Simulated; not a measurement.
# The (110) face of fcc Pb (8-atom slab): surface electronic structure

How far below the vacuum do the levels of the (110) face of fcc Pb (8-atom slab) lie, and where along the normal do they sit? Spin–orbit coupling is left out of the bands unless a step names it.

Main program and level: unnamed code; DFT, PBEsol, plane-wave PAW, default files, scalar-relativistic.

**1. The structure**

The cell holds 8 atoms: 8 Pb. Its edges and angles: a = 4.950 Å, b = 3.500 Å, c = 26.251 Å, α = 90.0°, β = 90.0°, γ = 90.0°. It derives from Pb. How the cell was made: stoichiometric; both faces alike. Regions: L1, 1 atom (1 Pb); L2, 1 atom (1 Pb); L3, 1 atom (1 Pb); mid, 2 atoms (2 Pb); rest, 3 atoms (3 Pb). Vacuum lies along c.

**2. Relaxing the atoms**

Levels and vacuum steps follow bond lengths, so the atoms are relaxed first. 2 atoms are held to stand for the bulk.

File input.yaml:

```yaml
crystal:
  lattice:
    - [4.95004, 0.0, 0.0]
    - [0.0, 3.5002068511, 0.0]
    - [0.0, 0.0, 26.250723979]
  atoms:
    - { symbol: Pb, position: [1.0, 0.0, 0.733340688] }
    - { symbol: Pb, position: [0.5, 0.5, 0.66667192] }
    - { symbol: Pb, position: [1.0, 0.0, 0.600003152] }
    - { symbol: Pb, position: [0.5, 0.5, 0.533334384] }
    - { symbol: Pb, position: [1.0, 0.0, 0.466665616] }
    - { symbol: Pb, position: [0.5, 0.5, 0.399996848] }
    - { symbol: Pb, position: [1.0, 0.0, 0.33332808] }
    - { symbol: Pb, position: [0.5, 0.5, 0.266659312] }
kpoints:
  mp_grid: { grid: [6, 8, 1] }
scf:
  occupations: { method: fermi_dirac, width: 0.05 }
  n_extra_bands: 8
hamiltonian:
  xc: pbesol
  pseudopotentials: { kind: paw }
output:
  forces: true
  write_potential: true
  volumetric_format: []
relax:
  f_tol: 0.03
  max_steps: 45
  constraints: [{ sites: [3, 4] }]
```

Run with:

```sh
dft run input.yaml --threads 4 --pin off --max-ram 12288MiB --backend cpu --events-out ev --progress --plain --runs-dir out
```

Numbers of over 12 decimals in the logs are rounded to 6 here.

Log:

```text
scf.n_extra_bands = 8 over 56 filled bands (N_el = 112.0): the run solves 64 bands
Engine: dft, aarch64-unknown-linux-gnu
Pseudopotentials: kind: paw
Pseudopotential: Pb, paw, valence charge 14, recommended cutoff 420 eV (normal), Pb.paw
Functional definition: PBEsol
  exchange = pbesol_x
  correlation = pbesol_c
Crystal: 8 atoms, lattice volume = 454.824 Å³
Basis set: ecut = 420 eV, 8913 PW (Γ), exchange–correlation on 72×48×360 points (8 copies of the dense FFT grid, shifted against one another)
Bands: 64, of which v1, the nominal top of the filled ones, is band 56 counted from 1 (55 counted from 0)
Symmetry: 8 space group operations
Space group: Pmmn (ITA 59), of the structure as read, at distance tolerance 7.7e-5 Å
k-points: 20 of 48
Non-local potential: Pb, projectors of the file, l = 0: 2, l = 1: 2, l = 2: 2, l = 3: 2
PAW form: soft (Blöchl's): semilocal exchange-correlation on the pseudo side does not see the compensation charge
PAW frozen core: Pb, regenerated for the run's functional, and the local potential with it (the file was generated under x = pbe(κ = 0.804, μ = 0.219515), c = pbe(β = 0.066725))
PAW one-centre angular grid: Pb, 590 points (default); XC on 64 Gauss nodes
Initial density: superposition of atomic densities (neutral atoms: chi_scale 0, normalization atom), corrected by the library's trained network
Initial wavefunctions: pseudopotential atomic-orbital guess
Functional: x = pbesol(κ = 0.804, μ = 0.123457), c = pbesol(β = 0.046)
SCF iter   1: F=—  HF=-94038.506434 eV  |F-HF|=—  |Δ(HF+E_count)|=         —  Δρ=1.66e-3  dr2=7.70e-2  ethr=1.77e-3  ⟨swp⟩=7.6  Hψ=5113  notcnv=0
preconditioner: auto → LDOS  [metal: Δε(μ)=0.060 eV  Ē_g=15.130 eV  σ=0.050 eV  W_gap=0.29  n_scr=70 (ndim 8)  ℏωp=18.4 eV  f_vac=0.417  D(μ)=3.12/eV (n_scr^D=8)  β→1.0]
SCF iter   2: F=—  HF=-94038.504233 eV  |F-HF|=—  |Δ(HF+E_count)|=   2.20e-3  Δρ=8.51e-4  dr2=1.42e-2  ethr=6.88e-5  ⟨swp⟩=3.4  Hψ=2782  notcnv=0  defer=15
SCF iter   3: F=—  HF=-94038.502799 eV  |F-HF|=—  |Δ(HF+E_count)|=   1.43e-3  Δρ=1.99e-4  dr2=6.40e-4  ethr=1.27e-5  ⟨swp⟩=2.9  Hψ=2431  notcnv=0  defer=15
iter 4 did not close the SCF: its close was put off for the readings that it lacked (scf_convergence_deferred on its scf_iter line)
SCF iter   4: F=-94038.502738 eV  HF=-94038.502741 eV  |F-HF|=3.51e-6  |Δ(HF+E_count)|=   5.82e-5  Δρ=4.12e-5  dr2=1.08e-5  ethr=5.71e-7  ⟨swp⟩=2.7  Hψ=2454  notcnv=0  defer=14
iter 5 did not close the SCF: its close was put off for the readings that it lacked (scf_convergence_deferred on its scf_iter line)
SCF iter   5: F=-94038.502741 eV  HF=-94038.502741 eV  |F-HF|=1.38e-7  |Δ(HF+E_count)|=   2.86e-7  Δρ=1.53e-5  dr2=1.00e-6  ethr=9.61e-9  ⟨swp⟩=2.1  Hψ=2394  notcnv=0  defer=14
SCF iter   6: F=-94038.502742 eV  HF=-94038.502742 eV  |F-HF|=2.71e-8  |Δ(HF+E_count)|=   1.15e-7  Δρ=3.40e-6  dr2=7.77e-8  ethr=8.94e-10  ⟨swp⟩=9.6  Hψ=11432  notcnv=0
SCF 1 converged in 6 iterations: F = -94038.502742 eV  dr2 = 7.77e-8
  greatest PAW one-centre occupation: 0.979 electrons in one spin orbital (limit 2), on the Pb atom at site 7 (counted from 0), in its partial waves of l = 2
relax step   1: F+E_penalty+E_count = -94038.50274162 eV  Δ(F+E_penalty+E_count) = +0.000e0 eV  max|allowed force component| = 4.977e-1 eV/Å  Δτ_max = 0.0000 Å  (6 SCF iters, dr2 threshold 2.25e-5 eV, accepted)
Initial density: handed on by an earlier stage of this run
Initial wavefunctions: those handed on with the density
iter 1 solved again at ethr=1.27e-5 eV; its pass at ethr=3.10e-3 eV (dr2=1.42e-2 eV) is discarded
SCF iter   1: F=—  HF=-94038.627919 eV  |F-HF|=—  |Δ(HF+E_count)|=         —  Δρ=1.70e-3  dr2=1.46e-2  ethr=1.27e-5  ⟨swp⟩=2.2  Hψ=5453  notcnv=0  defer=12
preconditioner: auto → LDOS  [metal: Δε(μ)=0.010 eV  Ē_g=15.221 eV  σ=0.050 eV  W_gap=0.05  n_scr=70 (ndim 8)  ℏωp=18.4 eV  f_vac=0.429  D(μ)=3.60/eV (n_scr^D=10)  β→1.0]
SCF iter   2: F=—  HF=-94038.626093 eV  |F-HF|=—  |Δ(HF+E_count)|=   1.83e-3  Δρ=5.06e-4  dr2=3.16e-3  ethr=1.27e-5  ⟨swp⟩=2.1  Hψ=2417  notcnv=0  defer=12
SCF iter   3: F=—  HF=-94038.625866 eV  |F-HF|=—  |Δ(HF+E_count)|=   2.28e-4  Δρ=2.30e-4  dr2=3.96e-4  ethr=2.82e-6  ⟨swp⟩=2.0  Hψ=2380  notcnv=0  defer=12
SCF iter   4: F=—  HF=-94038.625794 eV  |F-HF|=—  |Δ(HF+E_count)|=   7.21e-5  Δρ=5.14e-5  dr2=2.26e-5  ethr=3.53e-7  ⟨swp⟩=2.0  Hψ=2348  notcnv=0  defer=12
SCF iter   5: F=-94038.625791 eV  HF=-94038.625793 eV  |F-HF|=1.98e-6  |Δ(HF+E_count)|=   4.53e-7  Δρ=1.87e-5  dr2=3.06e-6  ethr=1.38e-8  ⟨swp⟩=12.7  Hψ=13827  notcnv=0
SCF 2 converged in 5 iterations: F = -94038.625791 eV  dr2 = 3.06e-6
relax step   2: F+E_penalty+E_count = -94038.62579126 eV  Δ(F+E_penalty+E_count) = -1.230e-1 eV  max|allowed force component| = 1.339e-1 eV/Å  Δτ_max = 0.1932 Å  (5 SCF iters, dr2 threshold 1.55e-5 eV, accepted)
SCF iter   1: F=—  HF=-94038.633535 eV  |F-HF|=—  |Δ(HF+E_count)|=         —  Δρ=7.78e-4  dr2=2.54e-3  ethr=2.33e-5  ⟨swp⟩=5.5  Hψ=3874  notcnv=0  defer=12
preconditioner: auto → LDOS  [metal: Δε(μ)=0.066 eV  Ē_g=15.242 eV  σ=0.050 eV  W_gap=0.31  n_scr=70 (ndim 8)  ℏωp=18.4 eV  f_vac=0.435  D(μ)=3.54/eV (n_scr^D=8)  β→1.0]
SCF iter   2: F=—  HF=-94038.633269 eV  |F-HF|=—  |Δ(HF+E_count)|=   2.66e-4  Δρ=2.69e-4  dr2=8.49e-4  ethr=2.26e-6  ⟨swp⟩=2.0  Hψ=2599  notcnv=0  defer=13
SCF iter   3: F=—  HF=-94038.633247 eV  |F-HF|=—  |Δ(HF+E_count)|=   2.22e-5  Δρ=1.18e-4  dr2=1.07e-4  ethr=7.58e-7  ⟨swp⟩=2.0  Hψ=2387  notcnv=0  defer=13
SCF iter   4: F=—  HF=-94038.633226 eV  |F-HF|=—  |Δ(HF+E_count)|=   2.02e-5  Δρ=2.68e-5  dr2=5.67e-6  ethr=9.55e-8  ⟨swp⟩=2.0  Hψ=2360  notcnv=0  defer=13
SCF iter   5: F=-94038.633226 eV  HF=-94038.633226 eV  |F-HF|=2.38e-7  |Δ(HF+E_count)|=   7.22e-8  Δρ=7.74e-6  dr2=4.77e-7  ethr=1.00e-9  ⟨swp⟩=12.1  Hψ=12206  notcnv=0
SCF 3 converged in 5 iterations: F = -94038.633226 eV  dr2 = 4.77e-7
  Residual-converged pass: ⟨swp⟩=1.1  Hψ=1361  notcnv=0  max |occ|·‖R‖ = 7.1e-9 eV (tolerance 1.0e-8 eV)  dr2=4.77e-7  dr2_onsite=1.93e-8  max |Δocc| = 3.8e-11
  greatest PAW one-centre occupation: 0.978 electrons in one spin orbital (limit 2), on the Pb atom at site 7 (counted from 0), in its partial waves of l = 2
relax step   3: F+E_penalty+E_count = -94038.63322608 eV  Δ(F+E_penalty+E_count) = -7.435e-3 eV  max|allowed force component| = 4.325e-2 eV/Å  Δτ_max = 0.0799 Å  (5 SCF iters, dr2 threshold 1.12e-6 eV, accepted)
SCF iter   1: F=—  HF=-94038.633388 eV  |F-HF|=—  |Δ(HF+E_count)|=         —  Δρ=2.64e-4  dr2=6.53e-4  ethr=2.38e-6  ⟨swp⟩=4.1  Hψ=3442  notcnv=0  defer=15
preconditioner: auto → LDOS  [metal: Δε(μ)=0.063 eV  Ē_g=15.233 eV  σ=0.050 eV  W_gap=0.30  n_scr=70 (ndim 8)  ℏωp=18.4 eV  f_vac=0.435  D(μ)=3.66/eV (n_scr^D=10)  β→1.0]
SCF iter   2: F=—  HF=-94038.633249 eV  |F-HF|=—  |Δ(HF+E_count)|=   1.39e-4  Δρ=7.46e-5  dr2=2.57e-5  ethr=5.83e-7  ⟨swp⟩=3.0  Hψ=2651  notcnv=0  defer=15
SCF iter   3: F=—  HF=-94038.633324 eV  |F-HF|=—  |Δ(HF+E_count)|=   7.48e-5  Δρ=4.76e-5  dr2=1.33e-5  ethr=2.30e-8  ⟨swp⟩=2.6  Hψ=2417  notcnv=0  defer=15
SCF iter   4: F=—  HF=-94038.633320 eV  |F-HF|=—  |Δ(HF+E_count)|=   3.84e-6  Δρ=9.46e-6  dr2=4.80e-7  ethr=1.19e-8  ⟨swp⟩=2.0  Hψ=2380  notcnv=0  defer=15
SCF iter   5: F=-94038.633320 eV  HF=-94038.633320 eV  |F-HF|=2.23e-8  |Δ(HF+E_count)|=   6.09e-8  Δρ=2.49e-6  dr2=3.64e-8  ethr=8.93e-11  ⟨swp⟩=11.1  Hψ=11299  notcnv=0
SCF 4 converged in 5 iterations: F = -94038.633320 eV  dr2 = 3.64e-8
relax step   4: F+E_penalty+E_count = -94038.63332024 eV  Δ(F+E_penalty+E_count) = -9.416e-5 eV  max|allowed force component| = 3.249e-2 eV/Å  Δτ_max = 0.0177 Å  (5 SCF iters, accepted)
SCF iter   1: F=—  HF=-94038.634041 eV  |F-HF|=—  |Δ(HF+E_count)|=         —  Δρ=1.62e-4  dr2=2.06e-4  ethr=2.18e-6  ⟨swp⟩=3.0  Hψ=3239  notcnv=0  defer=15
preconditioner: auto → LDOS  [metal: Δε(μ)=0.067 eV  Ē_g=15.233 eV  σ=0.050 eV  W_gap=0.32  n_scr=70 (ndim 8)  ℏωp=18.4 eV  f_vac=0.435  D(μ)=3.59/eV (n_scr^D=8)  β→1.0]
SCF iter   2: F=—  HF=-94038.634008 eV  |F-HF|=—  |Δ(HF+E_count)|=   3.36e-5  Δρ=5.52e-5  dr2=2.20e-5  ethr=1.84e-7  ⟨swp⟩=2.5  Hψ=2592  notcnv=0  defer=15
SCF iter   3: F=—  HF=-94038.634074 eV  |F-HF|=—  |Δ(HF+E_count)|=   6.66e-5  Δρ=3.08e-5  dr2=6.45e-6  ethr=1.96e-8  ⟨swp⟩=2.0  Hψ=2390  notcnv=0  defer=15
SCF iter   4: F=—  HF=-94038.634073 eV  |F-HF|=—  |Δ(HF+E_count)|=   1.43e-6  Δρ=6.11e-6  dr2=2.74e-7  ethr=5.76e-9  ⟨swp⟩=2.0  Hψ=2381  notcnv=0  defer=15
SCF iter   5: F=-94038.634073 eV  HF=-94038.634073 eV  |F-HF|=9.01e-9  |Δ(HF+E_count)|=   5.63e-9  Δρ=1.72e-6  dr2=1.52e-8  ethr=8.93e-11  ⟨swp⟩=10.7  Hψ=10588  notcnv=0
SCF 5 converged in 5 iterations: F = -94038.634073 eV  dr2 = 1.52e-8
relax step   5: F+E_penalty+E_count = -94038.63407294 eV  Δ(F+E_penalty+E_count) = -7.527e-4 eV  max|allowed force component| = 1.167e-3 eV/Å  Δτ_max = 0.0112 Å  (5 SCF iters, accepted)
NSCF: frozen V_eff on 20 k-points
the search or the solves at the SCF's close seem to have found levels that the self-consistency loop had missed (the run counts 1). By its estimate they hold under 1e-12 electrons; where the run keeps them, the occupations were computed again with them
WARN: The output density's exchange-correlation potential varies sharply where the density is thin. Do not read a vacuum level from v_tot or v_xc, or from such a field of the output density. On a cell that repeats whose density bears no net charge and no dipole along the vacuum's axis use v_es (v_loc + v_h of the components); under efield.dipole_correction with no amplitude use v_es + v_field, which holds any externa [...]
SCF converged after 5 iterations
Free energy (F): -94038.634073 eV
Harris-Foulkes:  -94038.634073 eV  (|F-HF|=9.01e-9)
Internal energy: -94038.603363 eV  (E = F + TS)
E sigma→0 (E₀):  -94038.618718 eV
Entropy (-TS):   -0.030710 eV (-3.839 meV/atom)
Fermi energy:    4.036364 eV
--- Per-component energies (eV) ---
  E_band       = -1067.236234
  E_kinetic    = 2312.591762
  E_local      = -74697.983952  (includes V_loc(G=0)·N_el)
  E_nonlocal   = 2812.999769
  E_hartree    = 36124.739739
  E_xc         = -1751.244559
  E_vxc        = -1060.811582  (∫ρ·V_xc dr)
  E_paw        = -82045.348483  (= ΣΔE_a)
  E_vpaw       = -2683.513399  (= ΣTr[D̂ρ^β])
  E_aug_tail   = 0.000373  (compensation charges beyond the density's cutoff)
  E_ewald      = 23205.145055
  E_core_change = 0.496933  (= ΣΔE_core)
  E_smearing   = -0.030710  (= −TS)
  E_closure    = -0.000000  (closes the sum)
  Σ components = -94038.634073   (vs F -94038.634073, Δ=0.00e0)
--- Forces (eV/Å), atoms counted from 1 ---
  atom   1  Pb     0.00000000     0.00000000     0.00074652
  atom   2  Pb     0.00000000     0.00000000    -0.00116735
  atom   3  Pb     0.00000000     0.00000000     0.00027205
  atom   4  Pb     0.00000000     0.00000000     0.21248866
  atom   5  Pb     0.00000000     0.00000000    -0.21248866
  atom   6  Pb     0.00000000     0.00000000    -0.00027205
  atom   7  Pb     0.00000000     0.00000000     0.00116735
  atom   8  Pb     0.00000000     0.00000000    -0.00074652
  max |Σ_I F_I| component: 3.29e-17 eV/Å
--- Band table (eV; the first three rows and the last of 20) ---
  k-point 0: bands = [... 52 lower, 2.6848, 3.0968, 3.6988, 4.1040, 4.8398, 5.5149, 5.5346, 6.1180, ... 4 higher]
  k-point 1: bands = [... 52 lower, 2.7470, 3.1731, 3.8949, 4.1945, 4.6361, 4.9604, 5.1353, 5.6618, ... 4 higher]
  k-point 2: bands = [... 52 lower, 2.7802, 2.7823, 3.1623, 3.8479, 3.9944, 4.4536, 4.6531, 5.2418, ... 4 higher]
  k-point 19: bands = [... 52 lower, 1.2306, 1.2306, 2.3640, 2.3640, 3.0647, 3.0647, 4.4544, 4.4544, ... 4 higher]
--- Relaxed structure (5 steps of the walk, 5 accepted, 0 SCFs on fresh bases) ---
  F+E_penalty+E_count = -94038.63407294 eV   max|allowed force component| = 1.167e-3 eV/Å
  atoms:
    - { symbol: Pb, position: [1.0, 0, 0.723469] }
    - { symbol: Pb, position: [0.5, 0.5, 0.666548] }
    - { symbol: Pb, position: [1.0, 0, 0.598927] }
    - { symbol: Pb, position: [0.5, 0.5, 0.533334384] }
    - { symbol: Pb, position: [1.0, 0.0, 0.466665616] }
    - { symbol: Pb, position: [0.5, 0.5, 0.401073] }
    - { symbol: Pb, position: [1.0, 0, 0.333452] }
    - { symbol: Pb, position: [0.5, 0.5, 0.276531] }
```

It took 41 s on 4 threads of Arm Neoverse V1, shared host; peak memory 1.2 GiB.

The steps of the relaxation:

| step | energy less that of the first step (eV) | largest force component (eV/Å) |
| --- | --- | --- |
| 1 | 0.0000 | 0.4977 |
| 2 | -0.1230 | 0.1339 |
| 3 | -0.1305 | 0.0432 |
| 4 | -0.1306 | 0.0325 |
| 5 | -0.1313 | 0.0012 |

The run keeps the 8 symmetry operations that it works with, so distortions that break them were not tested.

The atoms that moved most (Å):

| atom | dx | dy | dz | length |
| --- | --- | --- | --- | --- |
| Pb1 | 0.000 | 0.000 | -0.259 | 0.259 |
| Pb8 | 0.000 | 0.000 | 0.259 | 0.259 |
| Pb3 | 0.000 | 0.000 | -0.028 | 0.028 |
| Pb6 | 0.000 | 0.000 | 0.028 | 0.028 |

Numbers from this step:

* free energy: -94038.6341 eV
* energy at zero smearing: -94038.6187 eV
* smearing term TS: 0.03071 eV
* Fermi energy: 4.036 eV
* symmetry operations: 8
* work function, upper face: 3.737 eV
* work function, lower face: 3.737 eV

The relaxation ends 16 meV an atom lower, with a largest force component of 0.0012 eV/Å on the free atoms.

**3. Layer-resolved bands, DOS and potential**

The main run: bands along the zone's path, each state's share in the top and middle regions, the DOS and the planar potential.

File input.yaml:

```yaml
crystal:
  lattice:
    - [4.95004, 0.0, 0.0]
    - [0.0, 3.5002068511, 0.0]
    - [0.0, 0.0, 26.250723979]
  atoms:
    - { symbol: Pb, position: [1.0, 0.0, 0.7234690504] }
    - { symbol: Pb, position: [0.5, 0.5, 0.6665484774] }
    - { symbol: Pb, position: [1.0, 0.0, 0.5989269092] }
    - { symbol: Pb, position: [0.5, 0.5, 0.533334384] }
    - { symbol: Pb, position: [1.0, 0.0, 0.466665616] }
    - { symbol: Pb, position: [0.5, 0.5, 0.4010730908] }
    - { symbol: Pb, position: [1.0, 0.0, 0.3334515226] }
    - { symbol: Pb, position: [0.5, 0.5, 0.2765309496] }
kpoints:
  mp_grid: { grid: [8, 10, 1] }
scf:
  occupations: { method: fermi_dirac, width: 0.05 }
  n_extra_bands: 15
hamiltonian:
  xc: pbesol
  pseudopotentials: { kind: paw }
output:
  forces: true
  write_potential: true
  volumetric_format: []
  efg: { contact_densities: true }
  dos:
    projected: true
    de: 0.05
    e_range: [-30, 12]
    method: { smearing: { sigma: 0.15, scheme: gaussian } }
  eigenstates:
    kpoints:
      - [0.5, 0.0, 0.0]
      - [0.45, 0.0, 0.0]
      - [0.4, 0.0, 0.0]
      - [0.35, 0.0, 0.0]
      - [0.3, 0.0, 0.0]
      - [0.25, 0.0, 0.0]
      # [... 40 more points ...]
      - [0.5, 0.07142857, 0.0]
      - [0.5, 0.03571429, 0.0]
    e_range: [-8.0, 4.0]
    unfold:
      supercell_matrix: [[1, 0, 0], [0, 1, 0], [0, 0, 1]]
      layers:
        axis: 3
        edges: [0.124155, 0.367262, 0.409269, 0.590731, 0.632738, 0.875845]
```

Log:

```text
[...]
Pb: output.efg is read without spin–orbit coupling, which moves field gradients at and beside such atoms by some per cent and up to a factor of two; PAW files take it under magnetization.noncollinear and magnetization.spin_orbit
[...]
Crystal: 8 atoms, lattice volume = 454.824 Å³
Basis set: ecut = 420 eV, 8913 PW (Γ), exchange–correlation on 72×48×360 points (8 copies of the dense FFT grid, shifted against one another)
Bands: 71, of which v1, the nominal top of the filled ones, is band 56 counted from 1 (55 counted from 0)
Symmetry: 8 space group operations
[...]
k-points: 30 of 80
[...]
SCF iter   1: F=—  HF=-94038.614582 eV  |F-HF|=—  |Δ(HF+E_count)|=         —  Δρ=1.90e-3  dr2=2.04e-1  ethr=1.77e-3  ⟨swp⟩=7.5  Hψ=9079  notcnv=0  defer=32
[...]
SCF iter   7: F=-94038.601018 eV  HF=-94038.601018 eV  |F-HF|=1.68e-8  |Δ(HF+E_count)|=   4.19e-8  Δρ=1.61e-6  dr2=2.21e-8  ethr=8.93e-11  ⟨swp⟩=18.7  Hψ=20116  notcnv=0
SCF 1 converged in 7 iterations: F = -94038.601018 eV  dr2 = 2.21e-8
[...]
NSCF: frozen V_eff on 48 k-points
[...]
SCF converged after 7 iterations
Free energy (F): -94038.601018 eV
[...]
Internal energy: -94038.560761 eV  (E = F + TS)
E sigma→0 (E₀):  -94038.580889 eV
Entropy (-TS):   -0.040257 eV (-5.032 meV/atom)
Fermi energy:    4.006871 eV
[...]
--- Forces (eV/Å), atoms counted from 1 ---
  atom   1  Pb     0.00000000     0.00000000    -0.09824829
  atom   2  Pb    -0.00000000     0.00000000     0.10445294
  atom   3  Pb     0.00000000     0.00000000    -0.03897127
  atom   4  Pb     0.00000000     0.00000000     0.09175284
  atom   5  Pb     0.00000000     0.00000000    -0.09175284
  atom   6  Pb     0.00000000     0.00000000     0.03897127
  atom   7  Pb    -0.00000000     0.00000000    -0.10445294
  atom   8  Pb     0.00000000     0.00000000     0.09824829
  max |Σ_I F_I| component: 5.30e-28 eV/Å
--- PAW observables at the nuclei: V_zz in 10²¹ V/m², potentials from the cell's mean, atoms counted from 1 ---
  atom   1  Pb V_zz =    +7.519451   η = 0.0019   by run symmetry: allowed
            electrostatic potential = -17472.923367 V   contact ρ = 16511716.364399 e/Å³
  atom   2  Pb V_zz =    -4.898082   η = 0.6228   by run symmetry: allowed
            electrostatic potential = -17473.065868 V   contact ρ = 16511712.144203 e/Å³
  atom   3  Pb V_zz =   -13.703839   η = 0.4680   by run symmetry: allowed
            electrostatic potential = -17473.034059 V   contact ρ = 16511735.535716 e/Å³
  atom   4  Pb V_zz =    +5.578604   η = 0.8574   by run symmetry: allowed
            electrostatic potential = -17472.985000 V   contact ρ = 16511745.654737 e/Å³
  atom   5  Pb V_zz =    +5.578604   η = 0.8574   by run symmetry: allowed
            electrostatic potential = -17472.985000 V   contact ρ = 16511745.654737 e/Å³
  atom   6  Pb V_zz =   -13.703839   η = 0.4680   by run symmetry: allowed
            electrostatic potential = -17473.034059 V   contact ρ = 16511735.535716 e/Å³
  atom   7  Pb V_zz =    -4.898082   η = 0.6228   by run symmetry: allowed
            electrostatic potential = -17473.065868 V   contact ρ = 16511712.144203 e/Å³
  atom   8  Pb V_zz =    +7.519451   η = 0.0019   by run symmetry: allowed
            electrostatic potential = -17472.923367 V   contact ρ = 16511716.364399 e/Å³
--- Band table (eV; the first three rows and the last of 30) ---
  k-point 0: bands = [... 52 lower, 2.6928, 3.1078, 3.7130, 4.1110, 4.8497, 5.5278, 5.5437, 6.1348, ... 11 higher]
  k-point 1: bands = [... 52 lower, 2.7409, 3.1610, 3.8390, 4.1828, 4.8862, 5.1053, 5.5407, 5.6230, ... 11 higher]
  k-point 2: bands = [... 52 lower, 2.8735, 3.1264, 3.4379, 4.1702, 4.1945, 4.2054, 4.9751, 5.0948, ... 11 higher]
  k-point 29: bands = [... 52 lower, 1.2485, 1.2485, 2.3759, 2.3759, 3.0779, 3.0779, 4.4643, 4.4643, ... 11 higher]
```

Run time: 46 s. Hardware: 4 threads; peak memory 1.7 GiB; 3 min of CPU time.

In the SCF lines HF is the Harris–Foulkes energy and dr2 the Hartree energy of the density residual, in eV; the loop may stop once dr2 is under the threshold and the program's other checks hold. Hψ counts applications of the Hamiltonian.

This step gave:

| Property | Result |
| --- | --- |
| free energy | -94038.6010 eV |
| energy at zero smearing | -94038.5809 eV |
| smearing term TS | 0.04026 eV |
| Fermi energy | 4.007 eV |
| zero of energy | Fermi level |
| share of occupied states in no projected shell | 0.0028 of the occupied states in the window |
| DOS at the Fermi level | 4.707 states/eV/cell |
| work function, upper face | 3.748 eV |
| work function, lower face | 3.748 eV |

[end of part 1 of 2]

[Logs are printed without paths, hosts, clocks, repeated set-up lines and the standing remarks that a program may print on its own settings, such as how far it seeks lower states.]

[Hosts, paths, dates, database ids (printed as entryN), source tags and the programs' standing remarks are cut or masked in the printed files.]

[Maps of the electrostatic potential energy from the program leave out the sawtooth potential of an applied field or a dipole correction, so their vacuum need not be flat; work functions include it.]
